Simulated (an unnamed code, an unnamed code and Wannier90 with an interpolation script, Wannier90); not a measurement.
# G0W0 band structure of MgTePb2O6 (Elpasolite)

Aim: the G0W0 bands of MgTePb2O6 (Elpasolite) along the symmetry lines, with the gap off the mesh.

Main program and level: unnamed code; LDA, Wannier functions and G0W0, plane waves, PAW.

## Step 1: The structure

The structure is cubic, space group Fm-3m (No. 225). Conventional cell: a = 7.984 Å, b = 7.984 Å, c = 7.984 Å, α = 90.00°, β = 90.00°, γ = 90.00°. Nearest to Mg lie 6 O at 2.08 Å. Te has 6 O at 1.91 Å nearest. Nearest to Pb lie 12 O at 2.82 Å. O has 1 Te at 1.91 Å and 1 Mg at 2.08 Å nearest. Farther neighbours and most contacts between anions are not listed.

Structure file:

```cif
data_structure
_symmetry_space_group_name_H-M 'P 1'
_symmetry_Int_Tables_number 1
_cell_length_a 5.6454
_cell_length_b 5.6454
_cell_length_c 5.6454
_cell_angle_alpha 60.000
_cell_angle_beta 60.000
_cell_angle_gamma 60.000
_cell_volume 127.22
loop_
_atom_site_label
_atom_site_type_symbol
_atom_site_fract_x
_atom_site_fract_y
_atom_site_fract_z
_atom_site_occupancy
Mg1 Mg 0.00000 0.00000 0.00000 1
Te2 Te 0.50000 0.50000 0.50000 1
Pb3 Pb 0.25000 0.25000 0.25000 1
Pb4 Pb 0.75000 0.75000 0.75000 1
O5 O 0.73930 0.26070 0.26070 1
O6 O 0.26070 0.73930 0.26070 1
O7 O 0.26070 0.73930 0.73930 1
O8 O 0.73930 0.26070 0.73930 1
O9 O 0.26070 0.26070 0.73930 1
O10 O 0.73930 0.73930 0.26070 1
```

The cell and positions come from the Crystallography Open Database and are kept as given unless a step says otherwise. Spin-orbit coupling is left out unless a step names it. The default PAW set here is soft_2. Its files were made with PBE.

## Step 2: LDA bands

Levels along a band path, at the cheap level, show where the edges lie and whether the meshes to come will hold them.

This step: DFT, LDA, plane waves, PAW.

The input, input.yaml:

```yaml
crystal:
  lattice:
    - [0.0, 3.9919, 3.9919]
    - [3.9919, 0.0, 3.9919]
    - [3.9919, 3.9919, 0.0]
  atoms:
    - { symbol: Mg, position: [0.0, 0.0, 0.0] }
    - { symbol: Te, position: [0.5, 0.5, 0.5] }
    - { symbol: Pb, position: [0.25, 0.25, 0.25] }
    - { symbol: Pb, position: [0.75, 0.75, 0.75] }
    - { symbol: O, position: [0.7393, 0.2607, 0.2607] }
    - { symbol: O, position: [0.2607, 0.7393, 0.2607] }
    - { symbol: O, position: [0.2607, 0.7393, 0.7393] }
    - { symbol: O, position: [0.7393, 0.2607, 0.7393] }
    - { symbol: O, position: [0.2607, 0.2607, 0.7393] }
    - { symbol: O, position: [0.7393, 0.7393, 0.2607] }
kpoints:
  mp_grid: { grid: [4, 4, 4] }
  band_path:
    path:
      - [[0.0, 0.0, 0.0], [0.5, 0.0, 0.5], [0.625, 0.25, 0.625]]
      - [[0.375, 0.375, 0.75], [0.0, 0.0, 0.0], [0.5, 0.5, 0.5], [0.5, 0.25, 0.75], [0.5, 0.0, 0.5]]
    npoints: 10
hamiltonian:
  xc: lda
scf:
  occupations: { method: fermi_dirac, width: 0.02 }
  n_extra_bands: 67
output:
  eigenvalues: true
  fatbands: true
  write_density: true
  write_potential: true
  elf: true
  volumetric_format: npy
```

Command:

```sh
$ dft run input.yaml --threads 8 --pin off --max-ram 18432MiB --backend cpu --events-out ev --progress --plain --runs-dir out
```

Numbers of over 12 decimals in the logs are rounded to 6 here.

The log of the run:

```text
scf.n_extra_bands = 67 over 45 filled bands (N_el = 90.0): the run solves 112 bands
Engine: dft, aarch64-unknown-linux-gnu
Pseudopotentials: kind: paw
Pseudopotential: Mg, paw, valence charge 10, recommended cutoff 420 eV (normal), Mg.paw
Pseudopotential: Te, paw, valence charge 16, recommended cutoff 420 eV (normal), Te.paw
Pseudopotential: Pb, paw, valence charge 14, recommended cutoff 420 eV (normal), Pb.paw
Pseudopotential: O, paw, valence charge 6, recommended cutoff 420 eV (normal), O.paw
Functional definition: SPW92
  exchange = slater_x
  correlation = pw_c
Crystal: 10 atoms, lattice volume = 127.224 Å³
Basis set: ecut = 420 eV, 2445 PW (Γ)
Bands: 112, of which v1, the nominal top of the filled ones, is band 45 counted from 1 (44 counted from 0)
Symmetry: 48 space group operations
Space group: Fm-3m (ITA 225), of the structure as read, at distance tolerance 5.0e-5 Å
k-points: 8 of 64
Non-local potential: Mg, projectors of the file, l = 0: 3, l = 1: 2, l = 2: 1
Non-local potential: Te, projectors of the file, l = 0: 2, l = 1: 2, l = 2: 2, l = 3: 2
Non-local potential: Pb, projectors of the file, l = 0: 2, l = 1: 2, l = 2: 2, l = 3: 2
Non-local potential: O, projectors of the file, l = 0: 2, l = 1: 2, l = 2: 1
PAW form: soft (Blöchl's): semilocal exchange-correlation on the pseudo side does not see the compensation charge
PAW frozen core: Mg, regenerated for the run's functional, and the local potential with it (the file was generated under x = pbe(κ = 0.804, μ = 0.219515), c = pbe(β = 0.066725))
PAW frozen core: Te, regenerated for the run's functional, and the local potential with it (the file was generated under x = pbe(κ = 0.804, μ = 0.219515), c = pbe(β = 0.066725))
PAW frozen core: Pb, regenerated for the run's functional, and the local potential with it (the file was generated under x = pbe(κ = 0.804, μ = 0.219515), c = pbe(β = 0.066725))
PAW frozen core: O, regenerated for the run's functional, and the local potential with it (the file was generated under x = pbe(κ = 0.804, μ = 0.219515), c = pbe(β = 0.066725))
PAW one-centre angular grid: Mg, 110 points (default); XC on 64 Gauss nodes
PAW one-centre angular grid: Te, 590 points (default); XC on 64 Gauss nodes
PAW one-centre angular grid: Pb, 590 points (default); XC on 64 Gauss nodes
PAW one-centre angular grid: O, 110 points (default); XC on 64 Gauss nodes
Initial density: superposition of atomic densities (neutral atoms: chi_scale 0, normalization atom), corrected by the library's trained network
Initial wavefunctions: pseudopotential atomic-orbital guess
Functional: x = slater, c = lda
SCF iter   1: F=—  HF=-35265.001721 eV  |F-HF|=—  |Δ(HF+E_count)|=         —  Δρ=1.70e-2  dr2=3.29e-1  ethr=1.77e-3  ⟨swp⟩=5.9  Hψ=4412  notcnv=0  defer=383
preconditioner: auto → Resta (q_TF=auto, 2.575 Å⁻¹)  ε∞=2.0  [insulator: Δε(μ)=2.535 eV  Ē_g=28.456 eV  σ=0.020 eV  W_gap=1.00  n_scr=26 (ndim 8)  ℏωp=27.9 eV  f_vac=0.000  D(μ)=0.00/eV (n_scr^D=0)  ε∞_Penn≈2.0]
SCF iter   2: F=—  HF=-35264.926428 eV  |F-HF|=—  |Δ(HF+E_count)|=   7.53e-2  Δρ=7.41e-3  dr2=7.26e-2  ethr=3.66e-4  ⟨swp⟩=2.0  Hψ=1089  notcnv=0  defer=475
SCF iter   3: F=—  HF=-35264.906474 eV  |F-HF|=—  |Δ(HF+E_count)|=   2.00e-2  Δρ=9.81e-4  dr2=1.23e-3  ethr=8.06e-5  ⟨swp⟩=2.0  Hψ=672  notcnv=0  defer=479
SCF iter   4: F=—  HF=-35264.906050 eV  |F-HF|=—  |Δ(HF+E_count)|=   4.24e-4  Δρ=1.14e-4  dr2=1.75e-5  ethr=1.36e-6  ⟨swp⟩=2.1  Hψ=624  notcnv=0  defer=479
SCF iter   5: F=—  HF=-35264.906039 eV  |F-HF|=—  |Δ(HF+E_count)|=   1.14e-5  Δρ=2.80e-5  dr2=5.72e-7  ethr=1.95e-8  ⟨swp⟩=2.1  Hψ=703  notcnv=0  defer=479
SCF iter   6: F=-35264.906038 eV  HF=-35264.906038 eV  |F-HF|=5.63e-9  |Δ(HF+E_count)|=   1.18e-7  Δρ=3.06e-6  dr2=8.95e-9  ethr=1.11e-10  ⟨swp⟩=15.5  Hψ=7072  notcnv=0
SCF 1 converged in 6 iterations: F = -35264.906038 eV  dr2 = 8.95e-9
[...]
NSCF: frozen V_eff on 62 k-points
SCF converged after 6 iterations
Free energy (F): -35264.906038 eV
Harris-Foulkes:  -35264.906038 eV  (|F-HF|=5.63e-9)
Internal energy: -35264.906038 eV  (E = F + TS)
E sigma→0 (E₀):  -35264.906038 eV
Fermi energy:    10.988728 eV
--- Per-component energies (eV) ---
  E_band       = -521.199474
  E_kinetic    = 1887.214505
  E_local      = -6072.152385  (includes V_loc(G=0)·N_el)
  E_nonlocal   = 801.283293
  E_hartree    = 2568.885235
  E_xc         = -1030.463460
  E_vxc        = -974.765894  (∫ρ·V_xc dr)
  E_paw        = -25867.525428  (= ΣΔE_a)
  E_vpaw       = -1300.561998  (= ΣTr[D̂ρ^β])
  E_aug_tail   = 0.014998  (compensation charges beyond the density's cutoff)
  E_ewald      = -7553.418038
  E_core_change = 1.255242  (= ΣΔE_core)
  E_smearing   = -0.000000  (= −TS)
  E_closure    = -0.000000  (closes the sum)
  Σ components = -35264.906038   (vs F -35264.906038, Δ=0.00e0)
--- Band table (eV; the first three rows and the last of 8) ---
  k-point 0: bands = [... 41 lower, 8.3858, 9.5890, 9.5890, 9.5890, 12.3141, 16.1546, 16.1546, 16.1546, ... 63 higher]
  k-point 1: bands = [... 41 lower, 8.5174, 9.3417, 9.3417, 9.4230, 13.0464, 14.8253, 15.2666, 15.8822, ... 63 higher]
  k-point 2: bands = [... 41 lower, 8.9781, 9.1131, 9.1131, 9.1782, 13.3780, 13.5780, 14.1009, 15.7038, ... 63 higher]
  k-point 7: bands = [... 41 lower, 9.1136, 9.1136, 9.2533, 9.2533, 13.5155, 13.8966, 14.3600, 15.0600, ... 63 higher]
```

Wall time 14 s (8 threads of Arm Neoverse N1, shared host); peak memory 1.1 GiB.

In the SCF lines HF is the Harris–Foulkes energy and dr2 the Hartree energy of the density residual, in eV; the loop may stop once dr2 is under the threshold and the program's other checks hold. Hψ counts applications of the Hamiltonian.

Numbers from this step:

| Quantity | Value |
| --- | --- |
| filled bands | 45 |
| gap | 2.686 eV |
| valence top at | X |
| conduction bottom at | Γ |
| least direct gap | 2.725 eV |

The gap is indirect, with the least direct gap 0.04 eV higher.

Valence density in the ac plane of the conventional cell at fractional y = 0.000, with atoms of Mg and Te and O within 0.2 Å of it. It is the smooth field of the valence electrons, not physical close to the nuclei.

Ten steps, logarithmic in the rise over the least value, from '0' (0 e/Å³) to '9' (24 e/Å³), each cell a mean:
```
9612466435886335753138
4201244323554223431013
1100111112332111110001
3210000013453200000013
6420000014675200000135
7520000014675200000147
6420000012453100000135
4310000001221000000123
4311222100111001222123
7533454212674113553246
9744676314997125775358
8633575313896124664358
5422343101342012443235
3211111000111001111123
5320000001332100000134
7520000013564200000146
7520000014775200000146
5310000013564200000124
2100000012343100000012
1100122212343112221001
7411355324675334542126
9712577535897446763149
```
Columns run along a (8.0 Å), rows up along c (8.0 Å), edges of the conventional cell, whose origin can differ from the input's. Atoms in or near the plane, at fractional coordinates: Mg at (0.00, 0.00), Mg at (0.50, 0.50), Te at (0.50, 0.00), Te at (0.00, 0.50), O at (0.26, 0.00), O at (0.76, 0.50), O at (0.74, 0.00), O at (0.24, 0.50), O at (0.00, 0.26), O at (0.50, 0.76), O at (0.50, 0.24), O at (0.00, 0.74).

Electrostatic potential energy in the ac plane of the conventional cell at fractional y = 0.000, with atoms of Mg and Te and O within 0.2 Å of it. With pseudopotentials it is smooth inside the atoms' cores, unlike the true potential.

Ten even steps from '_' (-45 eV) to '@' (23 eV), each cell a mean:
```
__::**##++....==++**@@@@%%++++::..--####==__
--**##%%##****##**++**##++++##**++##%%%%**==
####%%%%%%%%%%%%%%**++++**##%%%%%%%%%%%%%%##
**##%%%%%%%%%%%%%%##==--**%%%%%%%%%%%%%%%%##
::++%%%%%%%%%%%%%%**..__--%%%%%%%%%%%%%%##--
__--##%%%%%%%%%%%%**..__--%%%%%%%%%%%%%%++..
..==%%%%%%%%%%%%%%##++==**%%%%%%%%%%%%%%**::
++**%%%%%%%%%%%%%%%%####%%%%%%%%%%%%%%%%##++
++++**%%%%##%%%%%%##****##%%%%%%%%%%%%##++++
@@**++**==--++####**::..==##%%**----****++%%
@@@@++++..__::**##--____..**##==____--++##@@
@@%%++++::..--####==____::**##++....==++**@@
##++++##**++##%%%%**==--**##%%##****##**++**
++**##%%%%%%%%%%%%%%######%%%%%%%%%%%%%%**++
--**%%%%%%%%%%%%%%%%##**##%%%%%%%%%%%%%%##==
__--%%%%%%%%%%%%%%##--::++%%%%%%%%%%%%%%**..
__--%%%%%%%%%%%%%%++..__--##%%%%%%%%%%%%**..
==**%%%%%%%%%%%%%%**::..==%%%%%%%%%%%%%%##++
##%%%%%%%%%%%%%%%%##++++**%%%%%%%%%%%%%%%%##
**##%%%%%%%%%%%%##++++++++**%%%%##%%%%%%##**
..==##%%**----****++%%@@**++**==--++####**::
__..**##==____--++##@@@@@@++++..__::**##--__
```
Columns run along a (8.0 Å; values clipped at the 3rd and 97th percentile), rows up along c (8.0 Å), edges of the conventional cell, whose origin can differ from the input's. Atoms in or near the plane, at fractional coordinates: Mg at (0.00, 0.00), Mg at (0.50, 0.50), Te at (0.50, 0.00), Te at (0.00, 0.50), O at (0.26, 0.00), O at (0.76, 0.50), O at (0.74, 0.00), O at (0.24, 0.50), O at (0.00, 0.26), O at (0.50, 0.76), O at (0.50, 0.24), O at (0.00, 0.74).

## Step 3: Overlaps and projections on 8×8×8

This step: overlaps and projections of LDA states for Wannier90, plane waves, PAW.

input.yaml, the sections that differ from step 2:

```yaml
kpoints:
  mp_grid: { grid: [4, 4, 4] }
scf:
  occupations: { method: fixed }
  n_extra_bands: 67
output:
  wannier:
    kmesh: [8, 8, 8]
    projections: [{ species: O, l: p, shell: 2 }, { species: Pb, l: p, shell: 6 }]
    minimise: false
    seedname: w
    disentanglement: { window: [4.98, 20.0], frozen_window: [4.98, 15.31] }
# crystal, hamiltonian: as in step 2
```

The log of the run:

```text
[...]
Crystal: 10 atoms, lattice volume = 127.224 Å³
Basis set: ecut = 420 eV, 2445 PW (Γ)
Bands: 112, of which v1, the nominal top of the filled ones, is band 45 counted from 1 (44 counted from 0)
Symmetry: 48 space group operations
[...]
k-points: 8 of 64
[...]
--- Band table (eV; the first three rows and the last of 8) ---
  k-point 0: bands = [... 41 lower, 8.3858, 9.5890, 9.5890, 9.5890, 12.3141, 16.1546, 16.1546, 16.1546, ... 63 higher]
  k-point 1: bands = [... 41 lower, 8.5174, 9.3417, 9.3417, 9.4230, 13.0463, 14.8253, 15.2666, 15.8822, ... 63 higher]
  k-point 2: bands = [... 41 lower, 8.9781, 9.1131, 9.1131, 9.1782, 13.3781, 13.5780, 14.1009, 15.7038, ... 63 higher]
  k-point 7: bands = [... 41 lower, 9.1136, 9.1136, 9.2533, 9.2533, 13.5155, 13.8967, 14.3600, 15.0601, ... 63 higher]
[key lines of the parts left out:]
SCF converged after 7 iterations
Free energy (F): -35264.906038 eV
Fermi energy:    9.628076 eV
```

The job ended after 40 s (8 threads; peak memory 3.3 GiB; 3.5 min of CPU time).

[end of part 1 of 3]

[Paths, hosts, dates, memory and timing lines, banners, echoed tables and standing remarks are left out of the program output.]

[Logs are printed without paths, hosts, clocks, repeated set-up lines and the standing remarks that a program may print on its own settings, such as how far it seeks lower states.]

[Runs of the session that timed out or met a known fault of the program may be left out.]

[Hosts, paths, dates, database ids (printed as entryN), source tags and the programs' standing remarks are cut or masked in the printed files.]
